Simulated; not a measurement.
# Fe_B (−1) in a 54-atom cell of BP (F-43m)

Aim: the structure, spin and electronic states of Fe_B in BP (F-43m) with charge −1. The model is a cell of 54 host atoms with 1 B taken out and 1 Fe put in.

Program: an electronic-structure code. Level of theory: plane-wave PAW DFT, r2SCAN; relaxation and single points of a defect supercell at fixed charge in a uniform background. Results are calculated unless marked as measured.

## 1. Set-up

The cell holds 54 atoms: 26 B, 27 P and 1 Fe. Its edges and angles: a = 9.623 Å, b = 9.623 Å, c = 9.623 Å, α = 60.0°, β = 60.0°, γ = 60.0°. It derives from BP (space group F-43m). Nearest the centre at fractional (0.667, 0.333, 0.667): Fe47 at 0.00 Å, P22 at 1.96 Å, P40 at 1.96 Å, P24 at 1.96 Å, P28 at 1.96 Å, B41 at 3.21 Å, B35 at 3.21 Å, B29 at 3.21 Å. The cell carries charge −1.

The host's dielectric constants go in as inputs: 9.31 for the electrons alone, 9.42 with the ions, computed on the host (DFPT, PBEsol, on the r2SCAN cell), and a cell off the functional's own equilibrium shifts the ionic part.

The cell's shortest repeat is 9.6 Å.

The run is spin-polarised, with the moment locked to 4 μB.

## 2. Relaxation, r2SCAN

Each atom starts 0.05 Å or so off its site in a random direction: a symmetric start keeps its symmetry, and would miss off-centre moves and Jahn–Teller distortions. Forces are taken on a 2×2×2 shifted mesh. The cell holds 1 electron more than the neutral one, with a uniform background that keeps it neutral on the whole. The moment is locked at 4 μB to get this spin state; other moments, where tried, are runs of their own.

Input file qm1_M4.relax/input.yaml:

```yaml
crystal:
  lattice:
    - [0.0, 6.80455623, 6.80455623]
    - [6.80455623, 0.0, 6.80455623]
    - [6.80455623, 6.80455623, 0.0]
  atoms:
    - { symbol: B, position: [0.0, 0.0, 0.0] }
    - { symbol: P, position: [0.25, 0.25, 0.25] }
    - { symbol: B, position: [0.0, 0.0, 0.33333333] }
    - { symbol: P, position: [0.25, 0.25, 0.58333333] }
    - { symbol: B, position: [0.0, 0.0, 0.66666667] }
    - { symbol: P, position: [0.25, 0.25, 0.91666667] }
    - { symbol: B, position: [0.0, 0.33333333, 0.0] }
    - { symbol: P, position: [0.25, 0.58333333, 0.25] }
    - { symbol: B, position: [0.0, 0.33333333, 0.33333333] }
    - { symbol: P, position: [0.25, 0.58333333, 0.58333333] }
    - { symbol: B, position: [0.0, 0.33333333, 0.66666667] }
    - { symbol: P, position: [0.25, 0.58333333, 0.91666667] }
    - { symbol: B, position: [0.0, 0.66666667, 0.0] }
    - { symbol: P, position: [0.25, 0.91666667, 0.25] }
    - { symbol: B, position: [0.0, 0.66666667, 0.33333333] }
    - { symbol: P, position: [0.25, 0.91666667, 0.58333333] }
    - { symbol: B, position: [0.0, 0.66666667, 0.66666667] }
    - { symbol: P, position: [0.25, 0.91666667, 0.91666667] }
    - { symbol: B, position: [0.33333333, 0.0, 0.0] }
    - { symbol: P, position: [0.58333333, 0.25, 0.25] }
    - { symbol: B, position: [0.33333333, 0.0, 0.33333333] }
    - { symbol: P, position: [0.58333333, 0.25, 0.58333333] }
    - { symbol: B, position: [0.33333333, 0.0, 0.66666667] }
    - { symbol: P, position: [0.58333333, 0.25, 0.91666667] }
    - { symbol: B, position: [0.33333333, 0.33333333, 0.0] }
    - { symbol: P, position: [0.58333333, 0.58333333, 0.25] }
    - { symbol: B, position: [0.33333333, 0.33333333, 0.33333333] }
    - { symbol: P, position: [0.58333333, 0.58333333, 0.58333333] }
    - { symbol: B, position: [0.33333333, 0.33333333, 0.66666667] }
    - { symbol: P, position: [0.58333333, 0.58333333, 0.91666667] }
    - { symbol: B, position: [0.33333333, 0.66666667, 0.0] }
    - { symbol: P, position: [0.58333333, 0.91666667, 0.25] }
    - { symbol: B, position: [0.33333333, 0.66666667, 0.33333333] }
    - { symbol: P, position: [0.58333333, 0.91666667, 0.58333333] }
    - { symbol: B, position: [0.33333333, 0.66666667, 0.66666667] }
    - { symbol: P, position: [0.58333333, 0.91666667, 0.91666667] }
    - { symbol: B, position: [0.66666667, 0.0, 0.0] }
    - { symbol: P, position: [0.91666667, 0.25, 0.25] }
    - { symbol: B, position: [0.66666667, 0.0, 0.33333333] }
    - { symbol: P, position: [0.91666667, 0.25, 0.58333333] }
    - { symbol: B, position: [0.66666667, 0.0, 0.66666667] }
    - { symbol: P, position: [0.91666667, 0.25, 0.91666667] }
    - { symbol: B, position: [0.66666667, 0.33333333, 0.0] }
    - { symbol: P, position: [0.91666667, 0.58333333, 0.25] }
    - { symbol: B, position: [0.66666667, 0.33333333, 0.33333333] }
    - { symbol: P, position: [0.91666667, 0.58333333, 0.58333333] }
    - { symbol: Fe, position: [0.66666667, 0.33333333, 0.66666667], spin: 4.0 }
    - { symbol: P, position: [0.91666667, 0.58333333, 0.91666667] }
    - { symbol: B, position: [0.66666667, 0.66666667, 0.0] }
    - { symbol: P, position: [0.91666667, 0.91666667, 0.25] }
    - { symbol: B, position: [0.66666667, 0.66666667, 0.33333333] }
    - { symbol: P, position: [0.91666667, 0.91666667, 0.58333333] }
    - { symbol: B, position: [0.66666667, 0.66666667, 0.66666667] }
    - { symbol: P, position: [0.91666667, 0.91666667, 0.91666667] }
  host:
    repeats: [3, 3, 3]
    atoms:
      - { symbol: B, position: [0.0, 0.0, 0.0] }
      - { symbol: P, position: [0.75, 0.75, 0.75] }
total_charge: -1
basis:
  ecutwfc: 500
  xc_grid: 2
hamiltonian:
  xc: r2scan
  pseudopotentials: { kind: paw, paw: { folder: soft_1 } }
kpoints:
  mp_grid: { grid: [2, 2, 2], shift: [0.5, 0.5, 0.5] }
magnetization:
  spin_polarized: true
  initial_magnetization: 4
  spin_locking: { lock_magnetization: hard }
scf:
  occupations: { method: fixed }
  max_iter: 100
output:
  forces: true
  charged_corrections:
    epsilon: 9.31
    static_epsilon: 9.42
    defect_position: [0.666667, 0.333333, 0.666667]
relax:
  f_tol: 0.02
  max_steps: 80
  random_displacement: { amplitude: 0.05, seed: 8528 }
checkpoint:
  write: "../qm1_M4.relax.run"
  compress: false
  write_wavefunctions: true
  write_every: 100000
```

Started as:

```sh
> dft run input.yaml --threads 4 --pin off --max-ram 7536MiB --backend cpu --events-out ev --progress --plain --runs-dir out
```

Numbers of over 12 decimals in the logs are rounded to 6 here.

Output:

```text
[... repeated set-up lines and file paths are left out, and long positions are rounded to six places ...]
Warning: This run holds its total moment fixed (magnetization.spin_locking.lock_magnetization: hard) and mixes its density by anderson or broyden (scf.mixing.algorithm, typed or taken by auto). [...]
Engine: dft, aarch64-unknown-linux-gnu
Pseudopotentials: kind: paw
Pseudopotential: B, paw, valence charge 3, recommended cutoff 500 eV (meta_gga), soft_1/B.paw
Pseudopotential: P, paw, valence charge 5, recommended cutoff 500 eV (meta_gga), soft_1/P.paw
Pseudopotential: Fe, paw, valence charge 16, recommended cutoff 500 eV (meta_gga), soft_1/Fe.paw
Functional definition: r2SCAN
  parameter k0 = 0.174
  parameter k1 = 0.065
  parameter a1 = 4.9479
  exchange = r2scan_x(k0 = k0, k1 = k1, a1 = a1)
  correlation = r2scan_c
Crystal: 54 atoms, lattice volume = 630.129 Å³
Basis set: ecut = 500 eV, 16049 PW (Γ), exchange–correlation on 144×144×144 points (8 copies of the dense FFT grid, shifted against one another)
Bands: 171, of which v1, the nominal top of the filled ones, is band 115 counted from 1 (114 counted from 0)
Symmetry: 1 space group operations
k-points: 4 of 8 (time reversal used)
Non-local potential: B, projectors of the file, l = 0: 2, l = 1: 2, l = 2: 1
Non-local potential: P, projectors of the file, l = 0: 2, l = 1: 2, l = 2: 1
Non-local potential: Fe, projectors of the file, l = 0: 3, l = 1: 2, l = 2: 3, l = 3: 1
PAW form: soft (Blöchl's): semilocal exchange-correlation on the pseudo side does not see the compensation charge
PAW frozen core: B, regenerated for the run's functional (the file was generated under x = pbe(κ = 0.804, μ = 0.219515), c = pbe(β = 0.066725))
PAW frozen core: P, regenerated for the run's functional (the file was generated under x = pbe(κ = 0.804, μ = 0.219515), c = pbe(β = 0.066725))
PAW frozen core: Fe, regenerated for the run's functional (the file was generated under x = pbe(κ = 0.804, μ = 0.219515), c = pbe(β = 0.066725))
PAW one-centre angular grid: B, 302 points (default); XC on 223 of its mesh's 2233 points in the sphere
PAW one-centre angular grid: P, 302 points (default); XC on 160 Gauss nodes
PAW one-centre angular grid: Fe, 590 points (default); XC on 160 Gauss nodes
Initial density: superposition of atomic densities (chi_scale 0.1, normalization cell)
Starting moments: Σ|m| = 4 μB on 1 of 54 sites
Initial wavefunctions: pseudopotential atomic-orbital guess
Functional: x = r2scan, c = r2scan; τ floored in thin density (d = 2e-4 eV/Å³)
SCF iter   1: F=—  HF=-29071.063124 eV  |F-HF|=—  |Δ(HF+E_count)|=         —  Δρ=4.88e-2 (↑4.69e-2 ↓4.88e-2)  dr2=4.84e1  dr2_τ=1.48e0  dr2_m=3.02e0  M=4.000 μB ∫|m|=4.008 μB  β_m=1.20  ethr=3.10e-3  ⟨swp⟩=5.8  Hψ=5020  notcnv=0  defer=392
preconditioner: auto → Resta (q_TF=auto, 2.306 Å⁻¹)  ε∞=4.7  [insulator: Δε(μ)=0.215 eV  Ē_g=11.504 eV  n_scr=136 (ndim 8)  ℏωp=22.0 eV  f_vac=0.000  ε∞_Penn≈4.7]
spin=Collinear: Resta preconditioning applied to the charge; magnetization (m = ρ↑ − ρ↓) channel mixes plain (no charge-response kernel on spin).
SCF iter   2: F=—  HF=-29065.561043 eV  |F-HF|=—  |Δ(HF+E_count)|=    5.50e0  Δρ=3.01e-2 (↑2.94e-2 ↓3.01e-2)  dr2=2.19e1  dr2_τ=5.30e-2  dr2_m=5.95e-2  M=4.000 μB ∫|m|=4.112 μB  β_m=1.20  ethr=3.10e-3  ⟨swp⟩=2.5  Hψ=2415  notcnv=0  defer=406  κ⁻¹=1.0e0(r=1)
SCF iter   3: F=—  HF=-29063.309431 eV  |F-HF|=—  |Δ(HF+E_count)|=    2.25e0  Δρ=1.83e-2 (↑1.53e-2 ↓1.83e-2)  dr2=6.26e0  dr2_τ=2.12e-2  dr2_m=2.52e-1  M=4.000 μB ∫|m|=4.126 μB  β_m=1.20  ethr=3.10e-3  ⟨swp⟩=2.5  Hψ=1947  notcnv=0  defer=410  κ⁻¹=4.5e-1(r=2)
SCF iter   4: F=—  HF=-29062.750781 eV  |F-HF|=—  |Δ(HF+E_count)|=   5.59e-1  Δρ=7.29e-3 (↑6.75e-3 ↓7.29e-3)  dr2=1.12e0  dr2_τ=5.12e-3  dr2_m=4.50e-3  M=4.000 μB ∫|m|=4.145 μB  β_m=1.20  ethr=2.72e-3  ⟨swp⟩=3.5  Hψ=2279  notcnv=0  defer=409  κ⁻¹=6.9e-2(r=3)
SCF iter   5: F=—  HF=-29062.782899 eV  |F-HF|=—  |Δ(HF+E_count)|=   3.21e-2  Δρ=4.65e-3 (↑4.12e-3 ↓4.65e-3)  dr2=4.92e-1  dr2_τ=1.31e-3  dr2_m=2.33e-3  M=4.000 μB ∫|m|=4.107 μB  β_m=1.20  ethr=4.86e-4  ⟨swp⟩=2.5  Hψ=2147  notcnv=0  defer=429  κ⁻¹=9.3e-3(r=4)
SCF iter   6: F=—  HF=-29062.815458 eV  |F-HF|=—  |Δ(HF+E_count)|=   3.26e-2  Δρ=1.76e-3 (↑1.76e-3 ↓1.27e-3)  dr2=3.89e-2  dr2_τ=4.40e-4  dr2_m=9.84e-4  M=4.000 μB ∫|m|=4.095 μB  β_m=1.20  ethr=2.14e-4  ⟨swp⟩=3.0  Hψ=2158  notcnv=0  defer=431  κ⁻¹=2.1e-3(r=5)
SCF iter   7: F=—  HF=-29062.836393 eV  |F-HF|=—  |Δ(HF+E_count)|=   2.09e-2  Δρ=8.70e-4 (↑8.70e-4 ↓7.76e-4)  dr2=7.54e-3  dr2_τ=2.13e-4  dr2_m=8.05e-5  M=4.000 μB ∫|m|=4.099 μB  β_m=1.20  ethr=1.69e-5  ⟨swp⟩=2.6  Hψ=1977  notcnv=0  defer=432  κ⁻¹=1.8e-4(r=6)
SCF iter   8: F=—  HF=-29062.845903 eV  |F-HF|=—  |Δ(HF+E_count)|=   9.51e-3  Δρ=4.16e-4 (↑3.62e-4 ↓4.16e-4)  dr2=1.49e-3  dr2_τ=4.05e-5  dr2_m=9.26e-5  M=4.000 μB ∫|m|=4.106 μB  β_m=1.20  ethr=3.28e-6  ⟨swp⟩=2.5  Hψ=2107  notcnv=0  defer=432  κ⁻¹=2.4e-5(r=7)
SCF iter   9: F=—  HF=-29062.847841 eV  |F-HF|=—  |Δ(HF+E_count)|=   1.94e-3  Δρ=1.41e-4 (↑1.41e-4 ↓1.40e-4)  dr2=2.09e-4  dr2_τ=4.08e-6  dr2_m=1.46e-5  M=4.000 μB ∫|m|=4.104 μB  β_m=1.20  ethr=6.47e-7  ⟨swp⟩=2.5  Hψ=1960  notcnv=0  defer=432  κ⁻¹=1.0e-5(r=8)
SCF iter  10: F=—  HF=-29062.848219 eV  |F-HF|=—  |Δ(HF+E_count)|=   3.78e-4  Δρ=7.45e-5 (↑4.79e-5 ↓7.45e-5)  dr2=4.18e-5  dr2_τ=6.27e-7  dr2_m=7.09e-6  M=4.000 μB ∫|m|=4.103 μB  β_m=1.20  ethr=9.09e-8  ⟨swp⟩=2.8  Hψ=2010  notcnv=0  defer=432  κ⁻¹=4.0e-6(r=8)
SCF iter  11: F=—  HF=-29062.848248 eV  |F-HF|=—  |Δ(HF+E_count)|=   2.90e-5  Δρ=7.24e-5 (↑3.77e-5 ↓7.24e-5)  dr2=3.17e-5  dr2_τ=3.97e-7  dr2_m=2.30e-6  M=4.000 μB ∫|m|=4.103 μB  β_m=1.20  ethr=4.35e-9  ⟨swp⟩=5.0  Hψ=3716  notcnv=0  κ⁻¹=5.5e-7(r=8)
SCF iter  12: F=—  HF=-29062.848261 eV  |F-HF|=—  |Δ(HF+E_count)|=   1.30e-5  Δρ=5.73e-5 (↑2.98e-5 ↓5.73e-5)  dr2=1.71e-5  dr2_τ=1.79e-7  dr2_m=1.40e-6  M=4.000 μB ∫|m|=4.103 μB  β_m=1.20  ethr=1.38e-8  ⟨swp⟩=2.5  Hψ=1900  notcnv=0  defer=432  κ⁻¹=2.2e-6(r=8)
SCF iter  13: F=-29062.848309 eV  HF=-29062.848299 eV  |F-HF|=9.67e-6  |Δ(HF+E_count)|=   3.85e-5  Δρ=3.88e-5 (↑1.43e-5 ↓3.88e-5)  dr2=4.88e-6  dr2_τ=5.42e-8  dr2_m=1.31e-6  M=4.000 μB ∫|m|=4.103 μB  ethr=4.35e-9  ⟨swp⟩=6.0  Hψ=4381  notcnv=0
SCF 1 converged in 13 iterations: F = -29062.848309 eV  dr2 = 4.88e-6
  greatest PAW one-centre occupation: 1.002 electrons in one spin orbital (limit 2), on the Fe atom at site 46 (counted from 0), in its partial waves of l = 1
[...]
SCF iter   4: F=—  HF=-29065.896049 eV  |F-HF|=—  |Δ(HF+E_count)|=   3.94e-6  Δρ=1.58e-5 (↑1.51e-5 ↓1.58e-5)  dr2=2.66e-6  dr2_τ=2.83e-8  dr2_m=1.01e-7  M=4.000 μB ∫|m|=4.087 μB  β_m=1.20  ethr=1.16e-8  ⟨swp⟩=2.0  Hψ=1895  notcnv=0  defer=431  κ⁻¹=1.0e-2(r=3)
SCF iter   5: F=—  HF=-29065.896050 eV  |F-HF|=—  |Δ(HF+E_count)|=   1.32e-6  Δρ=9.01e-6 (↑7.32e-6 ↓9.01e-6)  dr2=7.61e-7  dr2_τ=6.51e-9  dr2_m=1.00e-8  M=4.000 μB ∫|m|=4.087 μB  β_m=1.20  ethr=1.16e-9  ⟨swp⟩=2.5  Hψ=1899  notcnv=0  defer=431  κ⁻¹=1.7e-3(r=4)
SCF iter   6: F=—  HF=-29065.896051 eV  |F-HF|=—  |Δ(HF+E_count)|=   3.62e-7  Δρ=7.28e-6 (↑5.15e-6 ↓7.28e-6)  dr2=4.16e-7  dr2_τ=3.29e-9  dr2_m=1.02e-8  M=4.000 μB ∫|m|=4.086 μB  β_m=1.20  ethr=3.31e-10  ⟨swp⟩=2.4  Hψ=1898  notcnv=0  defer=431  κ⁻¹=8.9e-4(r=5)
SCF iter   7: F=—  HF=-29065.896051 eV  |F-HF|=—  |Δ(HF+E_count)|=   3.21e-7  Δρ=4.85e-6 (↑3.18e-6 ↓4.85e-6)  dr2=1.29e-7  dr2_τ=1.30e-9  dr2_m=5.36e-9  M=4.000 μB ∫|m|=4.086 μB  β_m=1.20  ethr=1.81e-10  ⟨swp⟩=2.6  Hψ=1904  notcnv=0  defer=431  κ⁻¹=9.5e-5(r=6)
SCF iter   8: F=—  HF=-29065.896051 eV  |F-HF|=—  |Δ(HF+E_count)|=   1.57e-7  Δρ=4.02e-6 (↑2.52e-6 ↓4.02e-6)  dr2=8.55e-8  dr2_τ=7.44e-10  dr2_m=3.55e-9  M=4.000 μB ∫|m|=4.086 μB  β_m=1.20  ethr=4.35e-11  ⟨swp⟩=5.0  Hψ=3573  notcnv=0  κ⁻¹=1.9e-5(r=7)
SCF iter   9: F=-29065.896051 eV  HF=-29065.896051 eV  |F-HF|=4.75e-8  |Δ(HF+E_count)|=   1.79e-7  Δρ=2.83e-6 (↑1.82e-6 ↓2.83e-6)  dr2=4.22e-8  dr2_τ=4.23e-10  dr2_m=2.03e-9  M=4.000 μB ∫|m|=4.086 μB  ethr=3.72e-11  ⟨swp⟩=5.4  Hψ=3963  notcnv=0
SCF 5 converged in 9 iterations: F = -29065.896051 eV  dr2 = 4.22e-8
relax step   5: F+E_penalty+E_count = -29065.89605124 eV  Δ(F+E_penalty+E_count) = -1.629e-4 eV  max|allowed force component| = 8.388e-3 eV/Å  Δτ_max = 0.0023 Å  (9 SCF iters, accepted)
NSCF: frozen V_eff on 4 k-points
the band table was solved once a step of the walk had ended and its energy, with any forces and stress, was formed, with the checks that follow a solve (8096 applications of the Hamiltonian). They found nothing against the state; [...]
iter 1 solved again at ethr=1.84e-11 eV; its pass at ethr=3.10e-3 eV (dr2=4.23e-8 eV) is discarded
SCF iter   1: F=—  HF=-29065.896051 eV  |F-HF|=—  |Δ(HF+E_count)|=         —  Δρ=2.83e-6 (↑1.82e-6 ↓2.83e-6)  dr2=4.22e-8  dr2_τ=4.24e-10  dr2_m=2.02e-9  M=4.000 μB ∫|m|=4.086 μB  β_m=1.20  ethr=1.84e-11  ⟨swp⟩=1.0  Hψ=3808  notcnv=0
SCF iter   2: F=-29065.896051 eV  HF=-29065.896051 eV  |F-HF|=4.14e-8  |Δ(HF+E_count)|=   2.09e-8  Δρ=2.62e-6 (↑1.67e-6 ↓2.62e-6)  dr2=3.56e-8  dr2_τ=3.24e-10  dr2_m=1.43e-9  M=4.000 μB ∫|m|=4.086 μB  ethr=1.84e-11  ⟨swp⟩=3.6  Hψ=3245  notcnv=0
SCF 6 converged in 2 iterations: F = -29065.896051 eV  dr2 = 3.56e-8
NSCF: frozen V_eff on 4 k-points
the band table was solved once a step of the walk had ended and its energy, with any forces and stress, was formed, with the checks that follow a solve (5010 applications of the Hamiltonian). They found nothing against the state; [...]
SCF converged after 2 iterations
Stability not checked: this state was not tested for a lower state beside it, because the mixer in use, unlike msr1, does not test its closes by its own steps (another_mixer; see scf.mixing.algorithm and scf.lower_state_search)
Magnetization: 4.0000 μB (117.0000 up, 113.0000 down)
Absolute magnetization: 4.0886 μB (∫|ρ↑−ρ↓|, with the PAW one-centre terms)
Spin contamination: 0.0521 ħ² per cell (⟨S²⟩ above its minimum at these occupations)
Per-site moments (μB) at R_I (Å): [(0.000195866, 0.810498), (0.012264, 0.793975), (0.000187351, 0.810436), [... 51 left out ...]
Free energy (F): -29065.896051 eV
Harris-Foulkes:  -29065.896051 eV  (|F-HF|=4.14e-8)
Internal energy: -29065.896051 eV  (E = F + TS)
E sigma→0 (E₀):  -29065.896051 eV
Fermi energy:    10.452633 (↑ 10.504209, ↓ 9.882420) eV
--- Per-component energies (eV) ---
  E_band       = 186.914584
  E_kinetic    = 3579.192724
  E_local      = -5646.238527  (includes V_loc(G=0)·N_el)
  E_nonlocal   = 1342.502291
  E_hartree    = 2238.358775
  E_xc         = -2831.872118
  E_vxc        = -3083.143952  (∫ρ·V_xc dr)
  E_paw        = -18750.596456  (= ΣΔE_a)
  E_vpaw       = -626.324253  (= ΣTr[D̂ρ^β])
  E_aug_tail   = -0.001148  (compensation charges beyond the density's cutoff)
  E_vtau       = 144.210417  (kinetic-family band-sum trace: ∫τ·v_τ [+ j·A + Jᵃ·Aᵃ] dr)
  E_ewald      = -8994.019878
  E_core_change = -3.221712  (= ΣΔE_core)
  E_smearing   = -0.000000  (= −TS)
  E_closure    = 0.000000  (closes the sum)
  E_deformation_potential = -16.545147  (in the stress; not in F)
  Σ components = -29065.896051   (vs F -29065.896051, Δ=0.00e0)
--- Forces (eV/Å), atoms counted from 1 ---
  atom   1  B      0.00025924    -0.00120424     0.00048505
  atom   2  P      0.00224660    -0.00146579    -0.00043207
  [... 19 atoms left out ...]
  atom  22  P     -0.00237770     0.00172200     0.00105801
  [... 1 atom left out ...]
  atom  24  P      0.00445271     0.00210255     0.00019046
  atom  25  B     -0.00058267     0.00046636    -0.00013648
  [... 2 atoms left out ...]
  atom  28  P      0.00089733    -0.00068335     0.00265706
  atom  29  B      0.00226991    -0.00091411    -0.00074320
  [... 5 atoms left out ...]
  atom  35  B      0.00012325     0.00005423     0.00252593
  [... 4 atoms left out ...]
  atom  40  P      0.00285416    -0.00012099     0.00417486
  atom  41  B     -0.00028249    -0.00199131    -0.00029286
  [... 3 atoms left out ...]
  atom  45  B      0.00010428    -0.00065561     0.00181440
  [... 1 atom left out ...]
  atom  47  Fe    -0.00684728    -0.00241948    -0.00826641
  [... 7 atoms left out ...]
  max |Σ_I F_I| component: 5.65e-3 eV/Å
--- Charged-cell corrections in eV (Makov–Payne, q = -1.000 e, ε = 9.420) ---
  F (periodic)     = -29065.896051  (uncorrected; the corrections below are reported, never added to it)
  E_corr1          = +0.257494  (monopole, q²α_M/2εL)
  F Makov-Payne    = -29065.638557  (F + E_corr1; no measured alignment; for a localised charge, not one spread in a band: unchecked)
  no potential alignment in this run, which stands beside a crystal: run the host's input off dft write-host-input, and read the two finished runs by dft place-levels (neither reads a slab, a wire or a sheet, whose cell leaves a vacuum)
--- Band table (eV; the first three rows and the last of 8) ---
  k-point 0 ↑: bands = ["-81.9018", "-47.3844", "-46.2685", "-46.2641", [... 163 left out ...] "15.8820", "16.0294", "16.0511", "16.0519"]
  k-point 1 ↑: bands = ["-81.9018", "-47.3844", "-46.2685", "-46.2641", [... 163 left out ...] "15.8361", "16.0116", "16.0518", "16.0630"]
  [... further k-points left out ...]
--- Relaxed structure (5 steps of the walk, 5 accepted, 0 SCFs on fresh bases) ---
  F+E_penalty+E_count = -29065.89605124 eV   max|allowed force component| = 8.388e-3 eV/Å
  atoms:
    - { symbol: B, position: [-0.000985, -0.000189, -0.000146] }
    - { symbol: P, position: [0.248441, 0.250334, 0.249308] }
    [... 19 atoms left out ...]
    - { symbol: P, position: [0.576016, 0.242170, 0.575887] }
    [... 1 atom left out ...]
    - { symbol: P, position: [0.575332, 0.243215, 0.937476] }
    - { symbol: B, position: [0.330123, 0.332479, 0.004339] }
    [... 2 atoms left out ...]
    - { symbol: P, position: [0.575261, 0.603907, 0.576924] }
    - { symbol: B, position: [0.330691, 0.332528, 0.666263] }
    [... 5 atoms left out ...]
    - { symbol: B, position: [0.330073, 0.670621, 0.666243] }
    [... 4 atoms left out ...]
    - { symbol: P, position: [0.936572, 0.242493, 0.576269] }
    - { symbol: B, position: [0.665365, -0.002771, 0.665303] }
    [... 3 atoms left out ...]
    - { symbol: B, position: [0.665343, 0.331544, 0.330955] }
    [... 1 atom left out ...]
    - { symbol: Fe, position: [0.665406, 0.332896, 0.666426] }
    [... 7 atoms left out ...]
```

It took 13 min on 4 threads of Arm Neoverse N1, shared host; peak memory 3.7 GiB; 51 min of CPU time.

Step by step:

| step | energy less that of the first step (eV) | largest force component (eV/Å) |
| --- | --- | --- |
| 1 | 0.0000 | 4.3132 |
| 2 | -2.6130 | 1.1060 |
| 3 | -3.0451 | 0.0806 |
| 4 | -3.0476 | 0.0230 |
| 5 | -3.0477 | 0.0084 |

The atoms that moved most (Å, from the sites as typed, ahead of the random displacement, the mean shift of all atoms taken out):

| atom | dx | dy | dz | length |
| --- | --- | --- | --- | --- |
| P22 | -0.101 | -0.095 | -0.095 | 0.168 |
| P28 | 0.099 | -0.093 | 0.093 | 0.165 |
| P24 | 0.098 | 0.093 | -0.092 | 0.163 |
| P40 | -0.097 | 0.093 | 0.093 | 0.163 |
| B35 | 0.027 | -0.020 | 0.013 | 0.035 |
| B25 | 0.026 | 0.013 | -0.019 | 0.035 |
| B45 | -0.026 | -0.020 | -0.013 | 0.035 |
| B41 | -0.026 | -0.013 | -0.020 | 0.035 |

The largest force component ends at 0.0084 eV/Å, within the tolerance of 0.02 eV/Å. The energy fell by 3.05 eV, counted from the randomly displaced start.

Neighbours of Fe47 at the end:

| atom | distance (Å) |
| --- | --- |
| P22 | 2.127 |
| P28 | 2.129 |
| P24 | 2.130 |
| P40 | 2.131 |
| B29 | 3.224 |
| B51 | 3.230 |
| B37 | 3.231 |
| B45 | 3.235 |
| B41 | 3.236 |
| B11 | 3.236 |
| B35 | 3.239 |
| B25 | 3.239 |
| B9 | 3.240 |
| B5 | 3.241 |
| B53 | 3.243 |
| B43 | 3.244 |

[end of part 1 of 2]

[Logs are printed without paths, hosts, clocks, repeated set-up lines and the standing remarks that a program may print on its own settings, such as how far it seeks lower states.]

[Hosts, paths, dates, database ids (printed as entryN), source tags and the programs' standing remarks are cut or masked in the printed files.]

[A defect's name tells the site on which it was built; relaxed atoms can leave that site.]

[For some hosts the program warned that the k-mesh of the response run may be too coarse for force constants and the static dielectric constant; such warnings are not shown here.]
